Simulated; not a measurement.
**Formation energy and levels of the self-interstitial O_i (8-fold void) in CaO (Fm-3m)**

Charge states of O_i (8-fold void) in CaO (Fm-3m), set against the band edges. Model: a cell of 54 host atoms with 1 O put in.

Calculated with an electronic-structure code; place-levels on r2SCAN runs: charge-transition levels and formation energies with image-charge correction and potential alignment at the atomic sites; PAW set soft_1.

### 1. The structure

The cell holds 55 atoms: 27 Ca and 28 O. Cell: a = 10.173 Å, b = 10.173 Å, c = 10.173 Å, α = 60.0°, β = 60.0°, γ = 60.0°. It derives from CaO (space group Fm-3m). Nearest the centre at fractional (0.083, 0.750, 0.750): O55 at 0.00 Å, O54 at 2.08 Å, Ca17 at 2.08 Å, Ca5 at 2.08 Å, O16 at 2.08 Å, O12 at 2.08 Å, Ca13 at 2.08 Å, Ca35 at 2.08 Å.

Known beforehand: the electronic dielectric constant, 3.85, and the static one, 16.67, computed on the host (DFPT, PBEsol, on the r2SCAN cell), and a cell off the functional's own equilibrium shifts the ionic part.

The cell's shortest repeat is 10.2 Å.

### 2. The runs of each charge state

A transition level is the Fermi level at which two charge states cost the same, so each charge needs its own total energy, at its own relaxed structure.

Random displacements of about 0.05 Å break the site symmetry at the start, so that the relaxation can reach a distorted minimum if there is one. Forces are taken at one point at (¼, ¼, ¼). The cell holds 2 electrons more than the neutral one, with a uniform background that keeps it neutral on the whole.

The sampling was tested on the host first: at the k-points planned (1x1x1 shifted 0.25 0.25 0.25) its energy lies 0.005 eV an atom from the dense-mesh value, under the bound of 0.02 eV set for this test; that bounds the host's error, not the defect's.

One of the inputs; charge, spin and start change from state to state.

The input, qm2.relax/input.yaml:

```yaml
crystal:
  lattice:
    - [0.0, 7.19307716, 7.19307716]
    - [7.19307716, 0.0, 7.19307716]
    - [7.19307716, 7.19307716, 0.0]
  atoms:
    - { symbol: Ca, position: [0.0, 0.0, 0.0] }
    - { symbol: O, position: [0.16666667, 0.16666667, 0.16666667] }
    - { symbol: Ca, position: [0.0, 0.0, 0.33333333] }
[... 1 atom line left out ...]
    - { symbol: Ca, position: [0.0, 0.0, 0.66666667] }
[... 1 atom line left out ...]
    - { symbol: Ca, position: [0.0, 0.33333333, 0.0] }
[... 2 atom lines left out ...]
    - { symbol: O, position: [0.16666667, 0.5, 0.5] }
[... 1 atom line left out ...]
    - { symbol: O, position: [0.16666667, 0.5, 0.83333333] }
    - { symbol: Ca, position: [0.0, 0.66666667, 0.0] }
[... 2 atom lines left out ...]
    - { symbol: O, position: [0.16666667, 0.83333333, 0.5] }
    - { symbol: Ca, position: [0.0, 0.66666667, 0.66666667] }
    - { symbol: O, position: [0.16666667, 0.83333333, 0.83333333] }
[... 16 atom lines left out ...]
    - { symbol: Ca, position: [0.33333333, 0.66666667, 0.66666667] }
[... 1 atom line left out ...]
    - { symbol: Ca, position: [0.66666667, 0.0, 0.0] }
[... 2 atom lines left out ...]
    - { symbol: O, position: [0.83333333, 0.16666667, 0.5] }
    - { symbol: Ca, position: [0.66666667, 0.0, 0.66666667] }
    - { symbol: O, position: [0.83333333, 0.16666667, 0.83333333] }
[... 1 atom line left out ...]
    - { symbol: O, position: [0.83333333, 0.5, 0.16666667] }
[... 3 atom lines left out ...]
    - { symbol: O, position: [0.83333333, 0.5, 0.83333333] }
    - { symbol: Ca, position: [0.66666667, 0.66666667, 0.0] }
[... 2 atom lines left out ...]
    - { symbol: O, position: [0.83333333, 0.83333333, 0.5] }
[... 1 atom line left out ...]
    - { symbol: O, position: [0.83333333, 0.83333333, 0.83333333] }
    - { symbol: O, position: [0.083333, 0.75, 0.75] }
  host:
    repeats: [3, 3, 3]
    atoms:
      - { symbol: Ca, position: [0.0, 0.0, 0.0] }
      - { symbol: O, position: [0.5, 0.5, 0.5] }
total_charge: -2
basis:
  ecutwfc: 500
  xc_grid: 2
hamiltonian:
  xc: r2scan
  pseudopotentials: { kind: paw, paw: { folder: soft_1 } }
kpoints:
  mp_grid: { grid: [1, 1, 1], shift: [0.25, 0.25, 0.25] }
scf:
  occupations: { method: fixed }
  max_iter: 60
output:
  forces: true
  charged_corrections:
    epsilon: 3.85
    static_epsilon: 16.67
    defect_position: [0.083333, 0.75, 0.75]
relax:
  f_tol: 0.02
  max_steps: 80
  random_displacement: { amplitude: 0.05, seed: 7809 }
checkpoint:
  write: "../qm2.relax.run"
  compress: false
  write_wavefunctions: true
  write_every: 100000
```

The run is started by

```bash
> dft run input.yaml --threads 4 --pin off --max-ram 15073MiB --backend cpu --events-out ev --progress --plain --runs-dir out
```

Defect states can disperse in a cell of this size, so the energy is taken again at a 2×2×2 shifted mesh, on the relaxed structure.

The run of this state that the levels use, under r2SCAN:

The input, qm2.point/input.yaml:

```yaml
crystal:
  checkpoint: "../qm2.relax.run"
  host: checkpoint
total_charge: -2
basis:
  ecutwfc: 500
  xc_grid: 2
hamiltonian:
  xc: r2scan
  pseudopotentials: { kind: paw, paw: { folder: soft_1 } }
kpoints:
  mp_grid: { grid: [2, 2, 2], shift: [0.5, 0.5, 0.5] }
scf:
  occupations: { method: fermi_dirac, width: 0.01 }
  max_iter: 60
output:
  forces: true
  eigenvalues: true
  charged_corrections:
    epsilon: 3.85
    static_epsilon: 16.67
    defect_position: [0.083333, 0.75, 0.75]
  eigenstates: { localisation: true }
  populations: true
checkpoint:
  read: "../qm2.relax.run"
  write: "../qm2.point.run"
  compress: false
  write_wavefunctions: false
  write_every: 100000
```

Relaxations under r2SCAN at one point at (¼, ¼, ¼); times on 4 threads of Arm Neoverse V1, shared host:

```csv
charge,moment (μB),occupations,outcome,steps,largest displacement against the far atoms (Å),time
−2,0,fixed,converged,6,0.41,99 s
−2,2,fixed,converged,11,0.47,6.7 min
−1,1,fixed,converged,12,0.46,6.8 min
0,0,fixed,not converged,-,-,69 s
0,0,fermi-dirac,converged,14,1.55,4.1 min
0,2,fixed,converged,8,0.35,4.6 min
+1,1,fixed,converged,25,1.56,16 min
```

Single points under r2SCAN at a 2×2×2 shifted mesh; times on 4 threads of Arm Neoverse V1, shared host:

```csv
charge,moment (μB),occupations,outcome,time
−2,0,fermi-dirac,converged,99 s
−2,2,fermi-dirac,converged,4 min
−1,1,fermi-dirac,converged,4.5 min
0,0,fermi-dirac,converged,1.8 min
0,2,fermi-dirac,converged,4.4 min
+1,1,fermi-dirac,converged,5.7 min
```

Distances (Å) from O55 to the nearest atoms after relaxation with r2SCAN:

```csv
charge,moment (μB),1.,2.,3.,4.,5.,6.
−2,0,Ca 2.06,Ca 2.06,Ca 2.06,Ca 2.06,O 2.48,O 2.48
−2,2,O 2.04,Ca 2.09,Ca 2.09,Ca 2.10,Ca 2.37,O 2.54
−1,1,O 2.04,Ca 2.08,Ca 2.09,Ca 2.09,Ca 2.36,O 2.54
0,0,O 1.44,Ca 2.17,Ca 2.17,Ca 2.41,Ca 2.43,O 2.73
0,2,Ca 2.07,O 2.20,O 2.21,O 2.21,Ca 2.23,Ca 2.24
+1,1,O 1.38,Ca 2.19,Ca 2.19,Ca 2.46,Ca 2.46,O 2.75
```

### 3. Levels against the band edges, r2SCAN

A charged cell interacts with its images and the background, and its potential has another zero than the host's. place-levels removes the first by a point-charge model, screened by the static dielectric constant since the ions have relaxed around the charge, and the second by comparing potentials at atoms far from the defect.

The host is a run of the defect-free crystal in the same cutoffs, grids and k-points, so that basis and sampling errors cancel in part in the differences. The host is run in a cell of 2 atoms on a matching mesh. Its band edges are searched through the zone by a band path, so the gap is smaller than, or equal to, that on the mesh. Chemical potentials are energies per atom of O (O2 molecule), run with the same functional and cutoff.

The input, levels.point.yaml:

```yaml
host:
  run: host.point.run
states: [qm2.point.run, qm2_M2.point.run, qm1_M1.point.run, q0.point.run, q0_M2.point.run, qp1_M1.point.run]
geometry_from:
  qm2.point.run: qm2.relax.run
  qm2_M2.point.run: qm2_M2.relax.run
  qm1_M1.point.run: qm1_M1.relax.run
  q0.point.run: q0.relax_smeared.run
  q0_M2.point.run: q0_M2.relax.run
  qp1_M1.point.run: qp1_M1.relax.run
chemical_potentials:
  O:
    energy: -565.989614
    dataset: <sha256 of the dataset>
epsilon: 3.85
static_epsilon: 16.67
vertical:
  - { from: qm2.point.run, to: qm2.point_neutral.run }
  - { from: qm2_M2.point.run, to: qm2_M2.point_neutral.run }
  - { from: qm1_M1.point.run, to: qm1_M1.point_neutral.run }
  - { from: qp1_M1.point.run, to: qp1_M1.point_neutral.run }
```

The run is started by

```bash
> dft place-levels levels.point.yaml -- --threads 4 --pin off --max-ram 15073MiB
```

Numbers of over 12 decimals in the logs are rounded to 6 here.

The log of the run:

```text
[... repeated set-up lines and file paths are left out, and long positions are rounded to six places ...]
(+1/0) 0.000 eV above the valence edge (-0.141 eV without the band-filling correction), 4.197 eV under the conduction edge
(0/-1) 2.938 eV above the valence edge, 1.259 eV under the conduction edge; not on the lower envelope
(-1/-2) 2.325 eV above the valence edge, 1.873 eV under the conduction edge; not on the lower envelope
(0/-2) 2.631 eV above the valence edge, 1.566 eV under the conduction edge: charges between them are lowest nowhere
formation energy of charge +1: +1.320 eV with the Fermi level at the valence edge
formation energy of charge 0: +1.320 eV with the Fermi level at the valence edge
formation energy of charge -1: +4.258 eV with the Fermi level at the valence edge
formation energy of charge -2: +6.583 eV with the Fermi level at the valence edge
vertical -2 to 0: no energy, since no alignment is typed
  the change from vertical[0].from (qm2.point.run) to vertical[0].to (qm2.point_neutral.run): by its potential at epsilon 3.85 it stands at 0.135 0.802 0.802, with an rms radius of about 2.9 Å (1.7 1.7 1.7 Å across the planes of the cell's vectors); [...]
vertical -2 to 0: no energy, since no alignment is typed
  the change from vertical[1].from (qm2_M2.point.run) to vertical[1].to (qm2_M2.point_neutral.run): by its spins about the atoms it stands at 0.134 0.599 0.802, with an rms radius of about 2.9 Å (1.5 1.9 1.5 Å across the planes of the cell's vectors); [...]
vertical -1 to 0: no energy, since no alignment is typed
  the change from vertical[2].from (qm1_M1.point.run) to vertical[2].to (qm1_M1.point_neutral.run): by its spins about the atoms it stands at 0.135 0.601 0.801, with an rms radius of about 2.0 Å (0.9 1.5 0.9 Å across the planes of the cell's vectors); [...]
vertical +1 to 0: no energy, since no alignment is typed
  the change from vertical[3].from (qp1_M1.point.run) to vertical[3].to (qp1_M1.point_neutral.run): by its potential at epsilon 3.85 it stands at 0.839 0.832 0.831, with an rms radius of about 3.3 Å (2.0 1.8 2.0 Å across the planes of the cell's vectors); [...]
  edges by r2scan, gap 4.197 eV; the host is sampled to repeats of 20.35 Å
  the defect's cells are sampled to repeats of 20.35 Å, like sampling
  charge +1: -65212.4972 eV with its correction of +0.234 eV, at epsilon 16.67, aligned at sites: +0.0961 eV, mean over 22 atomic sites at or beyond 5.09 Å from the defect at [0.0833, 0.7500, 0.7500], with +0.000000 for the charge's moments and without [...]
  states[5] (qp1_M1.point.run): levels filled in part (TS 0.006 eV): its energy is of no whole electron's
  charge 0: +0.000 eV for its dipole among its images, +0.000 omitted
  charge -1: -65194.8258 eV with its correction of +0.055 eV, at epsilon 16.67, aligned at sites: +0.0831 eV, mean over 22 atomic sites at or beyond 5.09 Å from the defect at [0.0833, 0.7500, 0.7500], with +0.000000 for the charge's moments and without [...]
  charge -2: -65185.0641 eV with its correction of +0.452 eV, at epsilon 16.67, aligned at sites: +0.0495 eV, mean over 22 atomic sites at or beyond 5.09 Å from the defect at [0.0833, 0.7500, 0.7500], with +0.000000 for the charge's moments and without [...]
  charge 0: states[4] (q0_M2.point.run) stands 1.834 eV higher, with a moment of 2.00 μB against 0.00
  charge -2: states[1] (qm2_M2.point.run) stands 2.515 eV higher, with a moment of 2.00 μB against 0.00
  states[1] (qm2_M2.point.run): levels filled in part (TS 0.001 eV): its energy is of no whole electron's
  of states[5] (qp1_M1.point.run): it parts from the run at its places by a charge that spreads by about 2 Å along one vector (1.4 Å or more is wide), by its potential at epsilon 3.85, taken for that of held ions (one typed too small widens it), where the [...]
  of states[3] (q0.point.run): its displacements don't fall off away from the defect: farther atoms stand 0.041 Å off the host's places. [...]
  of states[2] (qm1_M1.point.run): it parts from the run at its places by a charge that spreads by about 1.5 Å along one vector (1.4 Å or more is wide), by the spins about the atoms, where the cell does not tell a trapped carrier from a band state. [...]
  of states[0] (qm2.point.run): it parts from the run at its places by a charge that spreads by about 1.7 Å along one vector (1.4 Å or more is wide), by its potential at epsilon 3.85, taken for that of held ions (one typed too small widens it), where the cell [...]
  of states[4] (q0_M2.point.run): its displacements don't fall off away from the defect: farther atoms stand 0.014 Å off the host's places. [...]
  of states[1] (qm2_M2.point.run): it parts from the run at its places by a charge that spreads by about 1.9 Å along one vector (1.4 Å or more is wide), by the spins about the atoms, where the cell does not tell a trapped carrier from a band state. [...]
  of vertical[0].from (qm2.point.run): its displacements don't fall off away from the defect: farther atoms stand 0.022 Å off the host's places. [...]
  vertical[0].to (qm2.point_neutral.run): levels filled in part (TS 0.021 eV): its energy is of no whole electron's
  of vertical[0].to (qm2.point_neutral.run): its displacements don't fall off away from the defect: farther atoms stand 0.022 Å off the host's places. [...]
  vertical[1].from (qm2_M2.point.run): levels filled in part (TS 0.001 eV): its energy is of no whole electron's
  of vertical[1].from (qm2_M2.point.run): its displacements don't fall off away from the defect: farther atoms stand 0.02 Å off the host's places. [...]
  of vertical[1].to (qm2_M2.point_neutral.run): its displacements don't fall off away from the defect: farther atoms stand 0.02 Å off the host's places. [...]
  of vertical[2].from (qm1_M1.point.run): its displacements don't fall off away from the defect: farther atoms stand 0.018 Å off the host's places. [...]
  of vertical[2].to (qm1_M1.point_neutral.run): its displacements don't fall off away from the defect: farther atoms stand 0.018 Å off the host's places. [...]
  vertical[3].from (qp1_M1.point.run): levels filled in part (TS 0.006 eV): its energy is of no whole electron's
  of vertical[3].from (qp1_M1.point.run): its displacements don't fall off away from the defect: farther atoms stand 0.039 Å off the host's places. [...]
  of vertical[3].to (qp1_M1.point_neutral.run): its displacements don't fall off away from the defect: farther atoms stand 0.039 Å off the host's places. [...]
```

It took 0.65 s on 4 threads of Arm Neoverse V1, shared host.

Under r2SCAN the gap is 4.20 eV, (+1/0) 0.00 (with band filling), (0/−1) 2.94, (−1/−2) 2.32 eV; the steps are inverted, so the lowest state changes at (0/−2) 2.63 eV.

Levels between the charges placed, in eV above the valence top:

```csv
,gap (eV),(+1/0),(0/−1),(−1/−2)
r2SCAN,4.20,0.00,2.94,2.32
```

Corrections by state:

```csv
charge,moment (μB),image terms and alignment (eV),band filling (eV),ε used,"over the lowest of its charge, as the program ranks them, band filling apart (eV)"
+1,1.0,0.234,-0.141,16.67,0.000
0,0.0,0.000,-,-,0.000
−1,1.0,0.055,-,16.67,0.000
−2,0.0,0.452,-,16.67,0.000
0,2.0,0.000,-,-,1.834
−2,2.0,0.270,-,16.67,2.515
```

The charged structures listed were also run neutral, and place-levels reads from each pair, by the potential or the spins, how wide the charge is by which they differ; that can be the carrier of either run.

```csv
charge,rms radius (Å),spread where it is widest against the cell (Å),wide from (Å),reading
+1,3.3,2.00,1.44,wide
−1,2.0,1.50,1.44,wide
−2,2.9,1.69,1.44,wide
```

The neutral runs of these pairs need not share the spin of the lowest neutral state, and very wide values only mean spread over the cell.

From the program's caveats on the states, each cut to its opening words:

- charge +1 (1 μB): it parts from the run at its places by a charge that spreads by about 2 Å along one vector (1.4 Å or more is wide), by its potential at epsilon 3.85, taken for [...]
- charge +1 (1 μB): a band-filling correction moves a carrier to the host's band edge, which changes its energy by -0.141 eV
- charge +1 (1 μB): its alignment with the host at atomic sites is doubtful: the mean over the far sites moves by +0.0694 eV from their farther parts to their nearer, more than [...]
- charge +1 (1 μB): its displacements don't fall off away from the defect: farther atoms stand 0.039 Å off the host's places
- charge +1 (1 μB), −1 (1 μB), 0 (2 μB), −2 (2 μB): flagged: stability check not made
- charge 0: its displacements don't fall off away from the defect: farther atoms stand 0.041 Å off the host's places
- charge −1 (1 μB): it parts from the run at its places by a charge that spreads by about 1.5 Å along one vector (1.4 Å or more is wide), by the spins about the atoms, where the [...]
- charge −1 (1 μB): its displacements don't fall off away from the defect: farther atoms stand 0.018 Å off the host's places
- charge −2: it parts from the run at its places by a charge that spreads by about 1.7 Å along one vector (1.4 Å or more is wide), by its potential at epsilon 3.85, taken [...]
- charge −2: its displacements don't fall off away from the defect: farther atoms stand 0.022 Å off the host's places
- charge 0 (2 μB): its displacements don't fall off away from the defect: farther atoms stand 0.014 Å off the host's places
- charge −2 (2 μB): it parts from the run at its places by a charge that spreads by about 1.9 Å along one vector (1.4 Å or more is wide), by the spins about the atoms, where the [...]
- charge −2 (2 μB): its displacements don't fall off away from the defect: farther atoms stand 0.02 Å off the host's places
- charge −2 (2 μB): its moments are held at its close (magnetization.spin_locking), by a field of 0.934 eV a Bohr magneton, and its energy and levels are of the state that this [...]

The host's formation energy from the elements is -3.216 eV per atom; it sets how far the chemical potentials can move.

(Part 1 of 2 ends here.)

[Logs are printed without paths, hosts, clocks, repeated set-up lines and the standing remarks that a program may print on its own settings, such as how far it seeks lower states.]

[Hosts, paths, dates, database ids (printed as entryN), source tags and the programs' standing remarks are cut or masked in the printed files.]

[Where a table of states has a column of steps, it counts the stored structures, which are thinned; the runs took as many ionic steps or more.]

[A defect's name tells the site on which it was built; relaxed atoms can leave that site.]

[For some hosts the program warned that the k-mesh of the response run may be too coarse for force constants and the static dielectric constant; such warnings are not shown here.]
